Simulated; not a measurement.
**Ca2As2O7 (C2/m) as a reference phase**

Aim: the relaxed structure and energy per atom of Ca2As2O7 (C2/m), a reference for formation energies.

Program: an electronic-structure code. Level of theory: plane-wave PAW DFT, PBEsol; relaxation of a reference phase for chemical potentials; PAW set soft_1. Results are calculated unless marked as measured.

## 1. Set-up

The structure is monoclinic, space group C2/m (No. 12). The conventional cell has a = 7.068 Å, b = 9.355 Å, c = 4.926 Å, α = 90.00°, β = 101.43°, γ = 90.00°. Nearest to Ca lie 6 O at 2.32 to 2.39 Å. As has 4 O at 1.68 to 1.74 Å nearest. Nearest to O lie 1 As at 1.68 Å and 2 Ca at 2.32 to 2.39 Å. Nearest to O lie 2 As at 1.74 Å. Nearest to O lie 1 As at 1.68 Å and 2 Ca at 2.34 Å. Farther neighbours and most contacts between anions are not listed.

## 2. Reference phase

Cell and atoms are relaxed together, until forces and stress fall under their thresholds.

File pbesol/input.yaml:

```yaml
crystal:
  lattice:
    - [3.534154, -4.6772949, 0.0]
    - [3.534154, 4.6772949, 0.0]
    - [-0.9759031, 0.0, 4.8285131]
  atoms:
    - { symbol: Ca, position: [0.69322466, 0.30677534, 0.5] }
    - { symbol: Ca, position: [0.30677534, 0.69322466, 0.5] }
    - { symbol: As, position: [0.77371285, 0.77371285, 0.09052029] }
    - { symbol: As, position: [0.22628715, 0.22628715, 0.90947971] }
    - { symbol: O, position: [0.91564369, 0.61648008, 0.27677045] }
    - { symbol: O, position: [0.38351992, 0.08435631, 0.72322955] }
    - { symbol: O, position: [0.08435631, 0.38351992, 0.72322955] }
    - { symbol: O, position: [0.61648008, 0.91564369, 0.27677045] }
    - { symbol: O, position: [0.0, 0.0, 0.0] }
    - { symbol: O, position: [0.6178422, 0.6178422, 0.78626192] }
    - { symbol: O, position: [0.3821578, 0.3821578, 0.21373808] }
basis:
  ecutwfc: 420
  xc_grid: 2
hamiltonian:
  xc: pbesol
  pseudopotentials: { kind: paw, paw: { folder: soft_1 }, xc_functional: pbe }
kpoints:
  mp_grid: { grid: [5, 5, 6] }
scf:
  occupations: { method: fermi_dirac, width: 0.01 }
  max_iter: 150
output:
  forces: true
  stress: true
relax:
  f_tol: 0.01
  max_steps: 60
  cell: {}
checkpoint:
  write: "../pbesol.run"
  compress: false
  write_wavefunctions: false
  write_every: 100000
```

Started as:

```bash
> dft run input.yaml --threads 4 --pin off --max-ram 7536MiB --backend cpu --events-out ev --progress --plain --runs-dir out
```

Numbers of over 12 decimals in the logs are rounded to 6 here.

Output:

```text
[... repeated set-up lines and file paths are left out, and long positions are rounded to six places ...]
Engine: dft, aarch64-unknown-linux-gnu
Pseudopotentials: kind: paw
Pseudopotential: Ca, paw, valence charge 10, recommended cutoff 420 eV (normal), soft_1/Ca.paw
Pseudopotential: As, paw, valence charge 15, recommended cutoff 420 eV (normal), soft_1/As.paw
Pseudopotential: O, paw, valence charge 6, recommended cutoff 420 eV (normal), soft_1/O.paw
Functional definition: PBEsol
  exchange = pbesol_x
  correlation = pbesol_c
Crystal: 11 atoms, lattice volume = 159.633 Å³
Basis set: ecut = 420 eV, 3119 PW (Γ), exchange–correlation on 80×80×72 points (8 copies of the dense FFT grid, shifted against one another)
Bands: 57, of which v1, the nominal top of the filled ones, is band 46 counted from 1 (45 counted from 0)
Symmetry: 4 space group operations
Space group: C2/m (ITA 12), of the structure as read, at distance tolerance 5.4e-5 Å
k-points: 48 of 150
Non-local potential: Ca, projectors of the file, l = 0: 3, l = 1: 2, l = 2: 2
Non-local potential: As, projectors of the file, l = 0: 2, l = 1: 2, l = 2: 3, l = 3: 1
Non-local potential: O, projectors of the file, l = 0: 2, l = 1: 2, l = 2: 1
PAW form: soft (Blöchl's): semilocal exchange-correlation on the pseudo side does not see the compensation charge
PAW frozen core: Ca, regenerated for the run's functional, and the local potential with it (the file was generated under x = pbe(κ = 0.804, μ = 0.219515), c = pbe(β = 0.066725))
PAW frozen core: As, regenerated for the run's functional, and the local potential with it (the file was generated under x = pbe(κ = 0.804, μ = 0.219515), c = pbe(β = 0.066725))
PAW frozen core: O, regenerated for the run's functional, and the local potential with it (the file was generated under x = pbe(κ = 0.804, μ = 0.219515), c = pbe(β = 0.066725))
PAW one-centre angular grid: Ca, 110 points (default); XC on 64 Gauss nodes
PAW one-centre angular grid: As, 590 points (default); XC on 64 Gauss nodes
PAW one-centre angular grid: O, 110 points (default); XC on 64 Gauss nodes
Initial density: superposition of atomic densities (chi_scale 0.1, normalization cell, long waves kept (reshape's long-wave potential 0.05 eV rms))
Initial wavefunctions: pseudopotential atomic-orbital guess
Functional: x = pbesol(κ = 0.804, μ = 0.123457), c = pbesol(β = 0.046)
SCF iter   1: F=—  HF=-17151.271655 eV  |F-HF|=—  |Δ(HF+E_count)|=         —  Δρ=7.87e-2  dr2=1.83e1  ethr=3.10e-3  ⟨swp⟩=10.3  Hψ=13726  notcnv=0
preconditioner: auto → Resta (q_TF=auto, 2.489 Å⁻¹)  ε∞=3.9  [insulator: Δε(μ)=3.341 eV  Ē_g=14.183 eV  σ=0.010 eV  W_gap=1.00  n_scr=42 (ndim 8)  ℏωp=24.2 eV  f_vac=0.016  D(μ)=0.00/eV (n_scr^D=0)  ε∞_Penn≈3.9]
SCF iter   2: F=—  HF=-17146.244609 eV  |F-HF|=—  |Δ(HF+E_count)|=    5.03e0  Δρ=3.86e-2  dr2=3.80e0  ethr=3.10e-3  ⟨swp⟩=4.1  Hψ=6364  notcnv=0  defer=154
SCF iter   3: F=—  HF=-17145.074610 eV  |F-HF|=—  |Δ(HF+E_count)|=    1.17e0  Δρ=1.15e-2  dr2=3.19e-1  ethr=3.10e-3  ⟨swp⟩=4.3  Hψ=6246  notcnv=0  defer=184
SCF iter   4: F=—  HF=-17145.028813 eV  |F-HF|=—  |Δ(HF+E_count)|=   4.58e-2  Δρ=7.29e-3  dr2=8.02e-2  ethr=3.46e-4  ⟨swp⟩=5.0  Hψ=4776  notcnv=0  defer=184
SCF iter   5: F=—  HF=-17145.022773 eV  |F-HF|=—  |Δ(HF+E_count)|=   6.04e-3  Δρ=2.09e-3  dr2=7.45e-3  ethr=8.71e-5  ⟨swp⟩=3.6  Hψ=5471  notcnv=0  defer=184
SCF iter   6: F=—  HF=-17145.026150 eV  |F-HF|=—  |Δ(HF+E_count)|=   3.38e-3  Δρ=8.35e-4  dr2=1.04e-3  ethr=8.09e-6  ⟨swp⟩=4.6  Hψ=5320  notcnv=0  defer=184
SCF iter   7: F=—  HF=-17145.027034 eV  |F-HF|=—  |Δ(HF+E_count)|=   8.83e-4  Δρ=2.60e-4  dr2=1.24e-4  ethr=1.13e-6  ⟨swp⟩=3.1  Hψ=5140  notcnv=0  defer=184
SCF iter   8: F=—  HF=-17145.027272 eV  |F-HF|=—  |Δ(HF+E_count)|=   2.38e-4  Δρ=1.81e-4  dr2=4.47e-5  ethr=1.35e-7  ⟨swp⟩=2.1  Hψ=5010  notcnv=0  defer=184
SCF iter   9: F=—  HF=-17145.027282 eV  |F-HF|=—  |Δ(HF+E_count)|=   1.07e-5  Δρ=5.50e-5  dr2=4.17e-6  ethr=4.85e-8  ⟨swp⟩=2.0  Hψ=3843  notcnv=0  defer=184
SCF iter  10: F=—  HF=-17145.027287 eV  |F-HF|=—  |Δ(HF+E_count)|=   4.31e-6  Δρ=2.04e-5  dr2=6.00e-7  ethr=4.53e-9  ⟨swp⟩=2.9  Hψ=4557  notcnv=0  defer=184
SCF iter  11: F=—  HF=-17145.027287 eV  |F-HF|=—  |Δ(HF+E_count)|=   5.77e-7  Δρ=1.46e-5  dr2=2.59e-7  ethr=1.09e-10  ⟨swp⟩=5.0  Hψ=10443  notcnv=0
SCF iter  12: F=-17145.027287 eV  HF=-17145.027287 eV  |F-HF|=1.78e-8  |Δ(HF+E_count)|=   3.84e-9  Δρ=2.33e-6  dr2=9.22e-9  ethr=1.09e-10  ⟨swp⟩=3.0  Hψ=9949  notcnv=0
SCF 1 converged in 12 iterations: F = -17145.027287 eV  dr2 = 9.22e-9
  greatest PAW one-centre occupation: 1.000 electrons in one spin orbital (limit 2), on the As atom at site 3 (counted from 0), in its partial waves of l = 2
relax step   1: F+E_penalty+E_count = -17145.02728740 eV  Δ(F+E_penalty+E_count) = +0.000e0 eV  max|allowed force component| = 1.714e-1 eV/Å  Δτ_max = 0.0000 Å  P = -0.649 GPa  Ω = 159.633 Å³  (12 SCF iters, dr2 threshold 1.00e-7 eV, accepted)
[... the SCF cycles and remarks between the steps are left out from here to the last step ...]
relax step   2: F+E_penalty+E_count = -17145.04444689 eV  Δ(F+E_penalty+E_count) = -1.716e-2 eV  max|allowed force component| = 9.541e-2 eV/Å  Δτ_max = 0.0153 Å  P = +0.281 GPa  Ω = 157.288 Å³  energy of the carried Pulay correction = +5.451e-3 eV  (6 SCF iters, dr2 threshold 1.10e-6 eV, accepted)
relax step   3: F+E_penalty+E_count = -17145.04460897 eV  Δ(F+E_penalty+E_count) = -1.621e-4 eV  max|allowed force component| = 4.157e-2 eV/Å  Δτ_max = 0.0038 Å  P = +0.075 GPa  Ω = 157.521 Å³  energy of the carried Pulay correction = +4.905e-3 eV  (5 SCF iters, dr2 threshold 5.69e-7 eV, accepted)
relax step   4: F+E_penalty+E_count = -17145.04447312 eV  Δ(F+E_penalty+E_count) = +1.358e-4 eV  max|allowed force component| = 2.936e-3 eV/Å  Δτ_max = 0.0020 Å  P = -0.024 GPa  Ω = 157.633 Å³  energy of the carried Pulay correction = +4.645e-3 eV  (6 SCF iters, dr2 threshold 1.08e-7 eV, accepted)
relax step   5: F+E_penalty+E_count = -17145.04012945 eV  Δ(F+E_penalty+E_count) = +4.344e-3 eV  max|allowed force component| = 2.857e-3 eV/Å  Δτ_max = 0.0000 Å  P = -0.074 GPa  Ω = 157.633 Å³  stress off target by 9.05e-2 GPa  SCF on the basis re-selected at this cell (its energy is not comparable with the rows above)  (6 SCF iters)
relax step   6: F+E_penalty+E_count = -17145.04045211 eV  Δ(F+E_penalty+E_count) = -3.227e-4 eV  max|allowed force component| = 1.809e-3 eV/Å  Δτ_max = 0.0009 Å  P = -0.003 GPa  Ω = 157.509 Å³  energy of the carried Pulay correction = +2.877e-4 eV  (6 SCF iters, dr2 threshold 2.05e-8 eV, accepted)
iter 1 solved again at ethr=1.44e-7 eV; its pass at ethr=3.10e-3 eV (dr2=1.32e-4 eV) is discarded
SCF iter   1: F=—  HF=-17145.040129 eV  |F-HF|=—  |Δ(HF+E_count)|=         —  Δρ=5.16e-6  dr2=8.51e-9  ethr=1.44e-7  ⟨swp⟩=4.7  Hψ=20967  notcnv=0
eigensolver tolerance schedule: the retry pair's looser diagonalisation over-reported the residual by 15539.27 of it (diagonalisation noise at 2.58 of the residual, at the tolerance the schedule requests for it); [...]
SCF iter   2: F=—  HF=-17145.040150 eV  |F-HF|=—  |Δ(HF+E_count)|=   2.17e-5  Δρ=2.73e-6  dr2=3.31e-9  ethr=9.25e-12  ⟨swp⟩=3.4  Hψ=6992  notcnv=0
SCF iter   3: F=—  HF=-17145.040150 eV  |F-HF|=—  |Δ(HF+E_count)|=   4.72e-9  Δρ=8.92e-7  dr2=6.77e-10  ethr=3.59e-12  ⟨swp⟩=2.0  Hψ=4831  notcnv=0
SCF iter   4: F=-17145.040150 eV  HF=-17145.040150 eV  |F-HF|=1.20e-10  |Δ(HF+E_count)|=  7.28e-10  Δρ=2.29e-7  dr2=9.95e-11  ethr=1.00e-12  ⟨swp⟩=3.0  Hψ=10914  notcnv=0
SCF 7 converged in 4 iterations: F = -17145.040150 eV  dr2 = 9.95e-11
relax step   7: F+E_penalty+E_count = -17145.04015046 eV  Δ(F+E_penalty+E_count) = +3.016e-4 eV  max|allowed force component| = 1.848e-3 eV/Å  Δτ_max = 0.0000 Å  P = -0.005 GPa  Ω = 157.509 Å³  stress off target by 9.23e-3 GPa  SCF on the basis re-selected at this cell (its energy is not comparable with the rows above)  (4 SCF iters)
basis re-selected at this cell: Δ(F+E_penalty+E_count) = +3.016e-4 eV, ΔP = -0.002 GPa vs the last step (what re-selecting the basis moved, of the pressure what is left beyond the Pulay correction that the steps carried, after the strain that the cell walked [...]
SCF converged after 4 iterations
Free energy (F): -17145.040150 eV
Harris-Foulkes:  -17145.040150 eV  (|F-HF|=1.20e-10)
Internal energy: -17145.040150 eV  (E = F + TS)
E sigma→0 (E₀):  -17145.040150 eV
Fermi energy:    6.414996 eV
--- Per-component energies (eV) ---
  E_band       = -1003.761897
  E_kinetic    = 1885.063529
  E_local      = -9379.619079  (includes V_loc(G=0)·N_el)
  E_nonlocal   = -221.867600
  E_hartree    = 4250.127587
  E_xc         = -887.491585
  E_vxc        = -1098.106323  (∫ρ·V_xc dr)
  E_paw        = -6738.218905  (= ΣΔE_a)
  E_vpaw       = -689.492393  (= ΣTr[D̂ρ^β])
  E_aug_tail   = 0.005388  (compensation charges beyond the density's cutoff)
  E_ewald      = -6055.456949
  E_core_change = 2.417465  (= ΣΔE_core)
  E_smearing   = -0.000000  (= −TS)
  E_closure    = -0.000000  (closes the sum)
  Σ components = -17145.040150   (vs F -17145.040150, Δ=0.00e0)
--- Forces (eV/Å), atoms counted from 1 ---
  atom   1  Ca     0.00000000    -0.00184812     0.00000000
  atom   2  Ca     0.00000000     0.00184812     0.00000000
  atom   3  As     0.00069701     0.00000000     0.00017165
  atom   4  As    -0.00069701     0.00000000    -0.00017165
  atom   5  O      0.00090524    -0.00130613    -0.00084147
  atom   6  O     -0.00090524    -0.00130613     0.00084147
  atom   7  O     -0.00090524     0.00130613     0.00084147
  atom   8  O      0.00090524     0.00130613    -0.00084147
  atom   9  O      0.00000000     0.00000000     0.00000000
  atom  10  O     -0.00014082     0.00000000     0.00045231
  atom  11  O      0.00014082     0.00000000    -0.00045231
  max |Σ_I F_I| component: 1.08e-19 eV/Å
--- Stress (GPa, compression-positive) ---
       -0.002396       0.000000       0.001207
        0.000000      -0.003812       0.000000
        0.001207       0.000000      -0.009015
  P = ⅓ Tr σ = -0.0051 GPa (-0.051 kbar)
--- Relaxed structure (5 steps of the walk, 5 accepted, 2 SCFs on fresh bases) ---
  F+E_penalty+E_count = -17145.04015046 eV   max|allowed force component| = 1.848e-3 eV/Å   (the final SCF, on the basis selected at the relaxed cell)
  cell:  # Å, volume = 157.5086 Å³
    - [3.518150, -4.654057, -0.00458738]
    - [3.518150, 4.654057, -0.00458738]
    - [-0.977751, 0, 4.811089]
  atoms:
    - { symbol: Ca, position: [0.693407, 0.306593, 0.500000] }
    - { symbol: Ca, position: [0.306593, 0.693407, 0.500000] }
    - { symbol: As, position: [0.772076, 0.772076, 0.091947] }
    - { symbol: As, position: [0.227924, 0.227924, 0.908053] }
    - { symbol: O, position: [0.915717, 0.614462, 0.278215] }
    - { symbol: O, position: [0.385538, 0.084283, 0.721785] }
    - { symbol: O, position: [0.084283, 0.385538, 0.721785] }
    - { symbol: O, position: [0.614462, 0.915717, 0.278215] }
    - { symbol: O, position: [0, 0, 0] }
    - { symbol: O, position: [0.615615, 0.615615, 0.785378] }
    - { symbol: O, position: [0.384385, 0.384385, 0.214622] }
```

Wall time 42 s (4 threads of Arm Neoverse V2, shared host); peak memory 0.72 GiB; 2.7 min of CPU time.

Step by step:

| step | energy less that of the first step (eV) | largest force component (eV/Å) | pressure (GPa) | volume (Å³) |
| --- | --- | --- | --- | --- |
| 1 | 0.0000 | 0.1714 | -0.65 | 159.63 |
| 2 | -0.0172 | 0.0954 | 0.28 | 157.29 |
| 3 | -0.0173 | 0.0416 | 0.07 | 157.52 |
| 4 | -0.0172 | 0.0029 | -0.02 | 157.63 |
| 5 | -0.0128 | 0.0029 | -0.07 | 157.63 |
| 6 | -0.0132 | 0.0018 | 0.00 | 157.51 |
| 7* | -0.0129 | 0.0018 | -0.01 | 157.51 |

Relaxation steps marked * repeat the geometry before them on a plane-wave basis chosen anew for their cell, so energy and pressure can jump there. The log counts 2 steps on a newly chosen plane-wave basis, not all of them marked here; energy and pressure can jump at such steps.

Forces are held to the 4 operations that the run works with; a distortion that breaks them can't arise in this run.

| cell as run | before | after | change |
| --- | --- | --- | --- |
| a (Å) | 5.862 | 5.834 | -0.5 % |
| b (Å) | 5.862 | 5.834 | -0.5 % |
| c (Å) | 4.926 | 4.909 | -0.3 % |
| α (°) | 96.86 | 96.94 | +0.1 % |
| β (°) | 96.86 | 96.94 | +0.1 % |
| γ (°) | 105.85 | 105.83 | -0.0 % |
| volume (Å³/atom) | 14.51 | 14.32 | -1.3 % |

The atoms that moved most (Å, as changes of fractional coordinates times the final cell):

| atom | dx | dy | dz | length |
| --- | --- | --- | --- | --- |
| O11 | 0.015 | 0.000 | 0.004 | 0.015 |
| O10 | -0.015 | 0.000 | -0.004 | 0.015 |
| As4 | 0.013 | 0.000 | -0.007 | 0.015 |
| As3 | -0.013 | 0.000 | 0.007 | 0.015 |
| O6 | 0.008 | -0.010 | -0.007 | 0.015 |
| O7 | 0.008 | 0.010 | -0.007 | 0.015 |
| O5 | -0.008 | -0.010 | 0.007 | 0.015 |
| O8 | -0.008 | 0.010 | 0.007 | 0.015 |

Final coordinates:

```xyz
11
Lattice="3.5182 -4.6541 -0.0046 3.5182 4.6541 -0.0046 -0.9778 0.0000 4.8111" Properties=species:S:1:pos:R:3 pbc="T T T"
Ca    3.0293   -1.8003    2.4010
Ca    3.0293    1.8003    2.4010
As    5.3427    0.0000    0.4353
As    0.7159    0.0000    4.3666
O     5.1114   -1.4021    1.3315
O     0.9472   -1.4021    3.4704
O     0.9472    1.4021    3.4704
O     5.1114    1.4021    1.3315
O     0.0000    0.0000    0.0000
O     3.5637    0.0000    3.7729
O     2.4948    0.0000    1.0290
```

This step gave:

| Property | Result |
| --- | --- |
| energy per atom on the program's zero | -1558.6400 eV |

The relaxation ends with a largest force component of 0.0018 eV/Å and a pressure of -0.01 GPa.

## 3. What came out

| Quantity | Value |
| --- | --- |
| formation energy from Ca (fcc), As (grey arsenic (A7)) and O (O2 molecule) | -2.134 eV/atom |
| volume per atom, start and end | 14.51 and 14.32 Å³ |
| cell vectors at the end, lengths | 5.834, 5.834, 4.909 Å |

**Reading.** The cell shrank by 1.3 % in volume. From the first step to the last the energy fell by 0.013 eV, across changes of basis, and the largest move was 0.015 Å (O11 and 1 other atom alike). The energy per atom is on the program's own zero and has a meaning only in differences between runs alike.

[Logs are printed without paths, hosts, clocks, repeated set-up lines and the standing remarks that a program may print on its own settings, such as how far it seeks lower states.]

[Elemental Th, Pa, Ac and Ra were run at their measured lattice, without relaxation.]

[Hosts, paths, dates, database ids (printed as entryN), source tags and the programs' standing remarks are cut or masked in the printed files.]
